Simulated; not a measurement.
# Cs2LiScF6 (Fm-3m): G0W0 on DFT+U starts

How do the start's gap and the G0W0 gap of Cs2LiScF6 (Fm-3m) follow the U on Sc d?

Program: an electronic-structure code. Level of theory: G0W0 on a series of starts, plane waves, PAW. Results are calculated unless marked as measured.

**1. Starting point**

It takes space group Fm-3m (No. 225, cubic). Conventional cell: a = 8.791 Å, b = 8.791 Å, c = 8.791 Å, α = 90.00°, β = 90.00°, γ = 90.00°. Cs has 12 F at 3.11 Å nearest. Li has 6 F at 2.33 Å nearest. Nearest to Sc lie 6 F at 2.06 Å. F has 1 Sc at 2.06 Å and 1 Li at 2.33 Å and 4 Cs at 3.11 Å nearest. Farther neighbours and most contacts between anions are not listed.

The cell and positions are those that the Materials Project relaxed with its own functionals (PBE, PBE+U or r2SCAN), kept fixed. Spin-orbit coupling is left out unless a step names it.

**2. Start PBE**

G0W0 replaces the xc potential by the self-energy, built once from these orbitals. Only a window of levels is corrected, while the sums run over the empty bands that the input names. This step takes PAW set soft_1 files.

This step: G0W0 on PBE, plane waves, PAW; PAW set soft_1.

File input.yaml:

```yaml
crystal:
  lattice:
    - [0.0, 4.3957373378, 4.3957373378]
    - [4.3957373378, 0.0, 4.3957373378]
    - [4.3957373378, 4.3957373378, 0.0]
  atoms:
    - { symbol: Cs, position: [0.75, 0.75, 0.75] }
    - { symbol: Cs, position: [0.25, 0.25, 0.25] }
    - { symbol: Li, position: [0.5, 0.5, 0.5] }
    - { symbol: Sc, position: [0.0, 0.0, 0.0] }
    - { symbol: F, position: [0.76533224, 0.23466776, 0.23466776] }
    - { symbol: F, position: [0.23466776, 0.23466776, 0.76533224] }
    - { symbol: F, position: [0.23466776, 0.76533224, 0.76533224] }
    - { symbol: F, position: [0.23466776, 0.76533224, 0.23466776] }
    - { symbol: F, position: [0.76533224, 0.23466776, 0.76533224] }
    - { symbol: F, position: [0.76533224, 0.76533224, 0.23466776] }
kpoints:
  mp_grid: { grid: [2, 2, 2] }
hamiltonian:
  xc: pbe
  pseudopotentials: { kind: paw, paw: { folder: soft_1 } }
scf:
  occupations: { method: fixed }
gw:
  n_empty_bands: 708
  ecut_chi: 150.0
  qp_bands: [v3, c3]
  qp_kpoints: band_edges
  screening: { model: contour_deformation }
```

Launch:

```console
> dft run input.yaml --threads 2 --pin off --max-ram 92160MiB --backend cuda --events-out ev --progress --plain --runs-dir out --devices 1 --max-vram 13GiB
```

Numbers of over 12 decimals in the logs are rounded to 6 here.

Log:

```text
GPUs: using 1 of 1 available (devices: 1).
Engine: dft, x86_64-unknown-linux-gnu
Pseudopotentials: kind: paw
Pseudopotential: Cs, paw, valence charge 9, recommended cutoff 420 eV (normal), soft_1/Cs.paw
Pseudopotential: Li, paw, valence charge 3, recommended cutoff 420 eV (normal), soft_1/Li.paw
Pseudopotential: Sc, paw, valence charge 11, recommended cutoff 420 eV (normal), soft_1/Sc.paw
Pseudopotential: F, paw, valence charge 7, recommended cutoff 420 eV (normal), soft_1/F.paw
Functional definition: PBE
  parameter kappa = 0.804
  parameter beta = 0.066725
  exchange = pbe_x(kappa = kappa, mu = beta*pi^2/3)
  correlation = pbe_c(beta = beta)
device memory: the entry about to start is reckoned to put 2.3 GiB on a device that reports 53.5 GiB free (of which the cap on the GPU budget leaves the run 13.0 GiB)
GPU FFT provider: cuFFT
GPU libraries: cuBLAS 13.8.2, cuFFT 12.4.0, cuSOLVER 12.3.4
Crystal: 10 atoms, lattice volume = 169.873 Å³
Basis set: ecut = 420 eV, 3287 PW (Γ)
Bands: 47, of which v1, the nominal top of the filled ones, is band 37 counted from 1 (36 counted from 0)
Symmetry: 48 space group operations
Space group: Fm-3m (ITA 225), of the structure as read, at distance tolerance 5.5e-5 Å
k-points: 3 of 8
Non-local potential: Cs, projectors of the file, l = 0: 3, l = 1: 2, l = 2: 2, l = 3: 2
Non-local potential: Li, projectors of the file, l = 0: 3, l = 1: 2, l = 2: 1
Non-local potential: Sc, projectors of the file, l = 0: 3, l = 1: 2, l = 2: 3, l = 3: 1
Non-local potential: F, projectors of the file, l = 0: 2, l = 1: 2, l = 2: 1
PAW form: soft (Blöchl's): semilocal exchange-correlation on the pseudo side does not see the compensation charge
PAW one-centre angular grid: Cs, 194 points (default); XC on 64 Gauss nodes
PAW one-centre angular grid: Li, 110 points (default); XC on 96 Gauss nodes
PAW one-centre angular grid: Sc, 590 points (default); XC on 64 Gauss nodes
PAW one-centre angular grid: F, 110 points (default); XC on 64 Gauss nodes
Initial density: superposition of atomic densities (chi_scale 0.1, normalization cell, long waves kept (reshape's long-wave potential 0.00 eV rms))
Initial wavefunctions: pseudopotential atomic-orbital guess
GPU buffer pool allocated for 91125 grid points (all kernels)
GPU transforms: local potential and band sums: pruned to the plane-wave sphere, on 45×45×45
Functional: x = pbe(κ = 0.804, μ = 0.219515), c = pbe(β = 0.066725)
SCF iter   1: F=—  HF=-18555.632696 eV  |F-HF|=—  |Δ(HF+E_count)|=         —  Δρ=1.45e-1  dr2=3.54e1  ethr=3.10e-3  ⟨swp⟩=4.0  Hψ=490  notcnv=0  defer=18
preconditioner: auto → Resta (q_TF=auto, 2.375 Å⁻¹)  ε∞=4.3  [insulator: Δε(μ)=2.796 eV  Ē_g=12.595 eV  n_scr=50 (ndim 8)  ℏωp=22.8 eV  f_vac=0.001  ε∞_Penn≈4.3]
SCF iter   2: F=—  HF=-18550.128569 eV  |F-HF|=—  |Δ(HF+E_count)|=    5.50e0  Δρ=6.92e-2  dr2=5.71e0  ethr=3.10e-3  ⟨swp⟩=4.0  Hψ=380  notcnv=0  defer=18
SCF iter   3: F=—  HF=-18548.928357 eV  |F-HF|=—  |Δ(HF+E_count)|=    1.20e0  Δρ=1.98e-2  dr2=1.01e0  ethr=3.10e-3  ⟨swp⟩=3.0  Hψ=284  notcnv=0  defer=15
SCF iter   4: F=—  HF=-18548.751965 eV  |F-HF|=—  |Δ(HF+E_count)|=   1.76e-1  Δρ=8.50e-3  dr2=1.78e-1  ethr=1.37e-3  ⟨swp⟩=3.3  Hψ=337  notcnv=0  defer=20
SCF iter   5: F=—  HF=-18548.714882 eV  |F-HF|=—  |Δ(HF+E_count)|=   3.71e-2  Δρ=4.92e-3  dr2=5.53e-2  ethr=2.40e-4  ⟨swp⟩=2.7  Hψ=267  notcnv=0  defer=21
SCF iter   6: F=—  HF=-18548.704886 eV  |F-HF|=—  |Δ(HF+E_count)|=   1.00e-2  Δρ=6.30e-4  dr2=8.53e-4  ethr=7.48e-5  ⟨swp⟩=3.0  Hψ=259  notcnv=0  defer=22
SCF iter   7: F=—  HF=-18548.705036 eV  |F-HF|=—  |Δ(HF+E_count)|=   1.50e-4  Δρ=2.60e-4  dr2=1.76e-4  ethr=1.15e-6  ⟨swp⟩=2.0  Hψ=211  notcnv=0  defer=22
SCF iter   8: F=—  HF=-18548.705004 eV  |F-HF|=—  |Δ(HF+E_count)|=   3.26e-5  Δρ=5.07e-5  dr2=7.79e-6  ethr=2.37e-7  ⟨swp⟩=2.0  Hψ=244  notcnv=0  defer=20
SCF iter   9: F=—  HF=-18548.705003 eV  |F-HF|=—  |Δ(HF+E_count)|=   5.45e-7  Δρ=9.58e-6  dr2=1.21e-7  ethr=1.05e-8  ⟨swp⟩=2.0  Hψ=216  notcnv=0  defer=11
SCF iter  10: F=-18548.705003 eV  HF=-18548.705003 eV  |F-HF|=2.09e-9  |Δ(HF+E_count)|=   2.18e-8  Δρ=1.00e-6  dr2=1.56e-9  ethr=1.35e-10  ⟨swp⟩=9.0  Hψ=523  notcnv=0
SCF 1 converged in 10 iterations: F = -18548.705003 eV  dr2 = 1.56e-9
[...]
device memory: the entry about to start is reckoned to put 2.9 GiB on a device that reports 51.4 GiB free (of which the cap on the GPU budget leaves the run 13.0 GiB)
NSCF: frozen V_eff on 3 k-points
[...]
device memory: the entry about to start is reckoned to put 4.1 GiB on a device that reports 48.5 GiB free (of which the cap on the GPU budget leaves the run 13.0 GiB)
NSCF: frozen V_eff on 3 k-points
G₀W₀ screening: q 1/3
[... further progress lines ...]
device memory: the entry about to start is reckoned to put 1.0 GiB on a device that reports 51.0 GiB free (of which the cap on the GPU budget leaves the run 13.0 GiB)
NSCF: frozen V_eff on 1 k-points
device memory: the entry about to start is reckoned to put 1.0 GiB on a device that reports 51.0 GiB free (of which the cap on the GPU budget leaves the run 13.0 GiB)
NSCF: frozen V_eff on 1 k-points
SCF converged after 10 iterations
Free energy (F): -18548.705003 eV
Harris-Foulkes:  -18548.705003 eV  (|F-HF|=2.09e-9)
Internal energy: -18548.705003 eV  (E = F + TS)
E sigma→0 (E₀):  -18548.705003 eV
Fermi energy:    2.198681 eV
--- Per-component energies (eV) ---
  E_band       = -535.530335
  E_kinetic    = 1699.067750
  E_local      = -5546.741213  (includes V_loc(G=0)·N_el)
  E_nonlocal   = 686.259104
  E_hartree    = 2127.548125
  E_xc         = -921.625807
  E_vxc        = -992.089747  (∫ρ·V_xc dr)
  E_paw        = -12362.259901  (= ΣΔE_a)
  E_vpaw       = -637.128018  (= ΣTr[D̂ρ^β])
  E_aug_tail   = 0.004553  (compensation charges beyond the density's cutoff)
  E_ewald      = -4230.957613
  E_smearing   = -0.000000  (= −TS)
  E_closure    = 0.000000  (closes the sum)
  Σ components = -18548.705003   (vs F -18548.705003, Δ=0.00e0)
--- Band table (eV) ---
  k-point 0: bands = [... 33 lower, 2.1888, 2.1987, 2.1987, 2.1987, 8.8878, 8.8878, 8.8878, 9.8049, ... 6 higher]
  k-point 1: bands = [... 33 lower, 2.1142, 2.1142, 2.1152, 2.1152, 8.9411, 8.9411, 8.9627, 10.7415, ... 6 higher]
  k-point 2: bands = [... 33 lower, 1.9760, 2.0525, 2.0525, 2.1878, 8.9329, 9.0180, 9.0180, 10.2798, ... 6 higher]
--- G₀W₀: contour deformation, 6 samples at zero and on the imaginary axis and 0 off it, 8 q-points, 708 empty bands' worth ---
  eigenvalues of the whole cell's RPA ε∞ on this k-mesh (on a slab, of 1 + 4πα/V) = 2.3314, 2.3314, 2.3314; static W/v taken at q = 0 is 0.428924
  bands read: the sum over 745 bands ends inside a degenerate multiplet in 1 slot, whose members it reads at an even weight; the widest, k=0: bands 744 to 746 (counted from 1) at 2/3 each
  gw.qp_kpoints: band_edges: 3 of 3 stored k-points solved, in 1 pass; an edge of the gap read off the rows below is read off those points alone
    ik  band        ε_KS         Σx   Σc(E_QP)       V_xc       Z   E_QP_lin       E_QP  E_QP is
     0    35      2.1987   -31.4866     5.9156   -23.6249  0.7652     0.1984     0.2526  root
     0    36      2.1987   -31.4866     5.9156   -23.6249  0.7652     0.1984     0.2526  root
     0    37      2.1987   -31.4866     5.9156   -23.6249  0.7652     0.1984     0.2526  root
     0    38      8.8878   -11.3326    -5.8699   -19.7388  0.7933    11.5127    11.4241  root
     0    39      8.8878   -11.3326    -5.8699   -19.7388  0.7933    11.5127    11.4241  root
     0    40      8.8878   -11.3326    -5.8699   -19.7388  0.7933    11.5127    11.4241  root
     1    35      2.1142   -30.8211     5.6626   -23.2031  0.7693     0.1049     0.1588  root
     1    36      2.1152   -30.6650     5.4495   -23.2677  0.7740     0.1165     0.1675  root
     1    37      2.1152   -30.6650     5.4495   -23.2677  0.7740     0.1165     0.1675  root
     1    38      8.9411   -11.5292    -5.8699   -19.9477  0.7920    11.5802    11.4898  root
     1    39      8.9411   -11.5292    -5.8699   -19.9477  0.7920    11.5802    11.4898  root
     1    40      8.9627   -11.5807    -5.9420   -20.0951  0.7906    11.6288    11.5352  root
     2    35      2.0525   -30.3477     5.4100   -22.9707  0.7738     0.0322     0.0855  root
     2    36      2.0525   -30.3477     5.4100   -22.9707  0.7738     0.0322     0.0855  root
     2    37      2.1878   -31.4358     5.9047   -23.5856  0.7654     0.1881     0.2422  root
     2    38      8.9329   -11.3714    -5.9856   -19.9286  0.7912    11.5981    11.5045  root
     2    39      9.0180   -11.9416    -5.9213   -20.4532  0.7886    11.7041    11.6083  root
     2    40      9.0180   -11.9416    -5.9213   -20.4532  0.7886    11.7041    11.6083  root
```

The job ended after 17 s (1 × NVIDIA H100 80GB HBM3 (shared by 6 runs) with 2 threads of AMD EPYC 7R13 (Zen 3), shared host; peak memory 1.4 GiB; 8.5 s of CPU time).

In the SCF lines HF is the Harris–Foulkes energy and dr2 the Hartree energy of the density residual, in eV; the loop may stop once dr2 is under the threshold and the program's other checks hold. Hψ counts applications of the Hamiltonian.

Numbers from this step:

```
bands summed                                 : 745
RPA ε∞ on this mesh (eigenvalues)            : 2.331, 2.331, 2.331
plane waves in the screening matrix          : 725
q-points in the mesh                         : 8
G0W0 gap on the mesh                         : 11.17 eV
k of the valence top                         : 0, 0, 0
k of the conduction bottom                   : 0, 0, 0
starting gap on the mesh                     : 6.689 eV
Z at the valence top                         : 0.7652
Z at the conduction bottom                   : 0.7933
least direct G0W0 gap on the computed points : 11.17 eV
```

The gap on the mesh goes from 6.69 eV to 11.17 eV, a correction of +4.48 eV. Between the two edge states, bare exchange in place of the xc potential would open the gap by 16.27 eV, and correlation takes back 11.79 eV.

**3. Start PBE+U(Sc-d,5)**

A Hubbard term shifts the chosen shell in the start, and with it the screening and the orbitals.

This step: G0W0 on PBE+U, plane waves, PAW; PAW set soft_1.

input.yaml, as its differences from that of step 2:

```diff
@@ -20,2 +20,5 @@
   xc: pbe
+  hubbard:
+    projectors: ortho-atomic
+    sites: [{ species: Sc, l: d, u_eff: 5.0 }]
   pseudopotentials: { kind: paw, paw: { folder: soft_1 } }
```

Log:

```text
GPUs: using 1 of 1 available (devices: 1).
[...]
GPU FFT provider: cuFFT
GPU libraries: cuBLAS 13.8.2, cuFFT 12.4.0, cuSOLVER 12.3.4
Crystal: 10 atoms, lattice volume = 169.873 Å³
Basis set: ecut = 420 eV, 3287 PW (Γ)
Bands: 47, of which v1, the nominal top of the filled ones, is band 37 counted from 1 (36 counted from 0)
[... 1 set-up line left out ...]
[...]
k-points: 3 of 8
[...]
GPU buffer pool allocated for 91125 grid points (all kernels)
[...]
SCF iter   1: F=—  HF=-18550.811907 eV  |F-HF|=—  |Δ(HF+E_count)|=         —  Δρ=1.15e-1  dr2=1.97e1  ethr=3.10e-3  ⟨swp⟩=4.0  Hψ=498  notcnv=0  defer=15
[...]
SCF iter   9: F=-18545.996565 eV  HF=-18545.996565 eV  |F-HF|=4.18e-8  |Δ(HF+E_count)|=   3.82e-7  Δρ=5.78e-6  dr2=5.88e-8  ethr=1.35e-10  ⟨swp⟩=9.0  Hψ=533  notcnv=0
SCF 1 converged in 9 iterations: F = -18545.996565 eV  dr2 = 5.88e-8
[...]
Occupation matrices written to <dir>
[...]
0    35      2.3248   -31.5335     5.8138   -23.6085  0.7767     0.1583     0.2135  root
     0    36      2.3248   -31.5335     5.8138   -23.6085  0.7767     0.1583     0.2135  root
     0    37      2.3248   -31.5335     5.8138   -23.6085  0.7767     0.1583     0.2135  root
     0    38      9.8315    -6.0706    -3.4232   -10.5535  0.8753    10.8973    10.8911  root
     0    39      9.9259   -10.8503    -5.5975   -17.8632  0.8024    11.3645    11.3412  root
     0    40      9.9259   -10.8503    -5.5975   -17.8632  0.8024    11.3645    11.3412  root
     1    35      2.2250   -30.6879     5.3591   -23.2295  0.7844     0.0742     0.1257  root
     1    36      2.2440   -30.8898     5.5699   -23.1959  0.7805     0.0651     0.1200  root
[...]
2    37      2.3137   -31.4812     5.8026   -23.5682  0.7768     0.1481     0.2033  root
     2    38      9.9423   -10.7262    -5.7162   -17.9211  0.8014    11.4469    11.4209  root
     2    39     10.1074   -11.4729    -5.6730   -18.5848  0.7966    11.5713    11.5462  root
     2    40     10.1074   -11.4729    -5.6730   -18.5848  0.7966    11.5713    11.5462  root
[key lines of the parts left out:]
SCF converged after 9 iterations
Free energy (F): -18545.996565 eV
Fermi energy:    2.324823 eV
```

Elapsed: 12 s, on 1 × NVIDIA H100 80GB HBM3 (shared by 6 runs) with 2 threads; peak memory 1.4 GiB.

Numbers from this step:

```
bands summed                                 : 745
RPA ε∞ on this mesh (eigenvalues)            : 2.281, 2.281, 2.281
plane waves in the screening matrix          : 725
q-points in the mesh                         : 8
G0W0 gap on the mesh                         : 10.68 eV
k of the valence top                         : 0, 0, 0
k of the conduction bottom                   : 0, 0, 0
starting gap on the mesh                     : 7.507 eV
Z at the valence top                         : 0.7767
Z at the conduction bottom                   : 0.8753
least direct G0W0 gap on the computed points : 10.68 eV
```

Against the run with 2×2×2 mesh, 708 empty bands, screening to 150 eV, PAW set soft_1 files on PBE, the gap moves by −0.49 eV, while the start moved by +0.82 eV.

**4. Start PBE+U(Sc-d,6)**

input.yaml, as its differences from that of step 3:

```diff
@@ -22,3 +22,3 @@
     projectors: ortho-atomic
-    sites: [{ species: Sc, l: d, u_eff: 5.0 }]
+    sites: [{ species: Sc, l: d, u_eff: 6.0 }]
   pseudopotentials: { kind: paw, paw: { folder: soft_1 } }
```

Log:

```text
GPUs: using 1 of 1 available (devices: 1).
[...]
GPU FFT provider: cuFFT
GPU libraries: cuBLAS 13.8.2, cuFFT 12.4.0, cuSOLVER 12.3.4
Crystal: 10 atoms, lattice volume = 169.873 Å³
Basis set: ecut = 420 eV, 3287 PW (Γ)
Bands: 47, of which v1, the nominal top of the filled ones, is band 37 counted from 1 (36 counted from 0)
[... 1 set-up line left out ...]
[...]
k-points: 3 of 8
[...]
1    36      2.2687   -30.9024     5.5532   -23.1951  0.7823     0.0594     0.1146  root
[...]
2    37      2.3373   -31.4885     5.7842   -23.5647  0.7787     0.1422     0.1976  root
     2    38     10.1694   -10.5863    -5.6452   -17.4796  0.8043    11.4353    11.4175  root
     2    39     10.3598   -11.3961    -5.6142   -18.1905  0.7985    11.5563    11.5400  root
     2    40     10.3598   -11.3961    -5.6142   -18.1905  0.7985    11.5563    11.5400  root
[key lines of the parts left out:]
SCF converged after 9 iterations
Free energy (F): -18545.508738 eV
Fermi energy:    2.348474 eV
```

The job ended after 15 s (1 × NVIDIA H100 80GB HBM3 (shared by 6 runs) with 2 threads; peak memory 1.4 GiB).

This step gave:

* bands summed: 745
* RPA ε∞ on this mesh (eigenvalues): 2.272, 2.272, 2.272
* plane waves in the screening matrix: 725
* G0W0 gap on the mesh: 10.70 eV
* k of the valence top: 0, 0, 0
* k of the conduction bottom: 0, 0, 0
* starting gap on the mesh: 7.488 eV
* least direct G0W0 gap on the computed points: 10.70 eV

Against the run with 2×2×2 mesh, 708 empty bands, screening to 150 eV, PAW set soft_1 files on PBE+U(Sc-d,5), the gap moves by +0.018 eV.

**5. Start PBE+U(Sc-d,8)**

input.yaml, as its differences from that of step 4:

```diff
@@ -22,3 +22,3 @@
     projectors: ortho-atomic
-    sites: [{ species: Sc, l: d, u_eff: 6.0 }]
+    sites: [{ species: Sc, l: d, u_eff: 8.0 }]
   pseudopotentials: { kind: paw, paw: { folder: soft_1 } }
```

Log:

```text
GPUs: using 1 of 1 available (devices: 1).
[...]
GPU FFT provider: cuFFT
GPU libraries: cuBLAS 13.8.2, cuFFT 12.4.0, cuSOLVER 12.3.4
Crystal: 10 atoms, lattice volume = 169.873 Å³
Basis set: ecut = 420 eV, 3287 PW (Γ)
Bands: 47, of which v1, the nominal top of the filled ones, is band 37 counted from 1 (36 counted from 0)
[... 1 set-up line left out ...]
[...]
k-points: 3 of 8
[...]
1    36      2.3161   -30.9262     5.5229   -23.1943  0.7856     0.0513     0.1071  root
[...]
2    37      2.3824   -31.5009     5.7503   -23.5578  0.7821     0.1335     0.1895  root
     2    38     10.6384   -10.2701    -5.4765   -16.5536  0.8112    11.4522    11.4454  root
     2    39     10.8979   -11.2651    -5.4913   -17.3966  0.8028    11.5425    11.5381  root
     2    40     10.8979   -11.2651    -5.4913   -17.3966  0.8028    11.5425    11.5381  root
[key lines of the parts left out:]
SCF converged after 9 iterations
Free energy (F): -18544.586701 eV
Fermi energy:    2.393665 eV
```

Wall time 17 s (1 × NVIDIA H100 80GB HBM3 (shared by 6 runs) with 2 threads); peak memory 1.4 GiB.

Numbers from this step:

```
bands summed                                 : 745
RPA ε∞ on this mesh (eigenvalues)            : 2.256, 2.256, 2.256
plane waves in the screening matrix          : 725
G0W0 gap on the mesh                         : 10.73 eV
k of the valence top                         : 0, 0, 0
k of the conduction bottom                   : 0, 0, 0
starting gap on the mesh                     : 7.451 eV
least direct G0W0 gap on the computed points : 10.73 eV
```

Against the run with 2×2×2 mesh, 708 empty bands, screening to 150 eV, PAW set soft_1 files on PBE+U(Sc-d,6), the gap moves by +0.03 eV, while the start moved by −0.04 eV.

**6. The series**

All with 2×2×2 mesh, 708 empty bands, screening to 150 eV, PAW set soft_1 files. Times are wall times on 1 × NVIDIA H100 80GB HBM3 (shared by 6 runs) with 2 threads of AMD EPYC 7R13 (Zen 3), shared host, good to a factor of about two.

```tsv
U on Sc d (eV)	starting gap (eV)	G0W0 gap (eV)	shift (eV)	mean RPA ε∞	time
0	6.69	11.17	+4.48	2.33	17 s
5	7.51	10.68	+3.17	2.28	12 s
6	7.49	10.70	+3.21	2.27	15 s
8	7.45	10.73	+3.28	2.26	17 s
```

**7. What came out**

* PBE: start 6.69 eV, G0W0 11.17 eV
* PBE+U(Sc-d,5): start 7.51 eV, G0W0 10.68 eV
* PBE+U(Sc-d,6): start 7.49 eV, G0W0 10.70 eV
* PBE+U(Sc-d,8): start 7.45 eV, G0W0 10.73 eV
* known limits: not at the basis limit; no spin-orbit coupling; coarse k mesh

From 0 to 8 eV the starting gap changes by +0.76 eV and the G0W0 gap by −0.44 eV, while the mean ε∞ goes from 2.33 to 2.26. Between PBE and PBE+U(Sc-d,5) the G0W0 conduction edge passes to a state of another character (Σx -11.3 against -6.1 eV), so the series joins unlike states. Near the crossing the other state may lie outside the window of levels solved, and the gap is then an upper bound. Bands and cutoff are finite, so the gap is not at the basis limit. The miss can reach some tenths of an eV and take either sign; the mesh is an error of its own. The 2×2×2 mesh is coarse for this cell (its supercell is 12 Å along the shortest edge). The RPA ε∞ on it, from the PBE start, is 2.33; such meshes misread the long-range screening, most where the gap is narrow. The many-body steps are scalar-relativistic: spin-orbit coupling is not in them.

[Paths, hosts, dates, memory and timing lines, banners, echoed tables and standing remarks are left out of the program output.]

[Logs are printed without paths, hosts, clocks, repeated set-up lines and the standing remarks that a program may print on its own settings, such as how far it seeks lower states.]

[Runs of the session that timed out or met a known fault of the program may be left out.]

[Cells called generated may have been cut or substituted from an entry of the Crystallography Open Database or the Materials Project.]

[Hosts, paths, dates, database ids (printed as entryN), source tags and the programs' standing remarks are cut or masked in the printed files.]
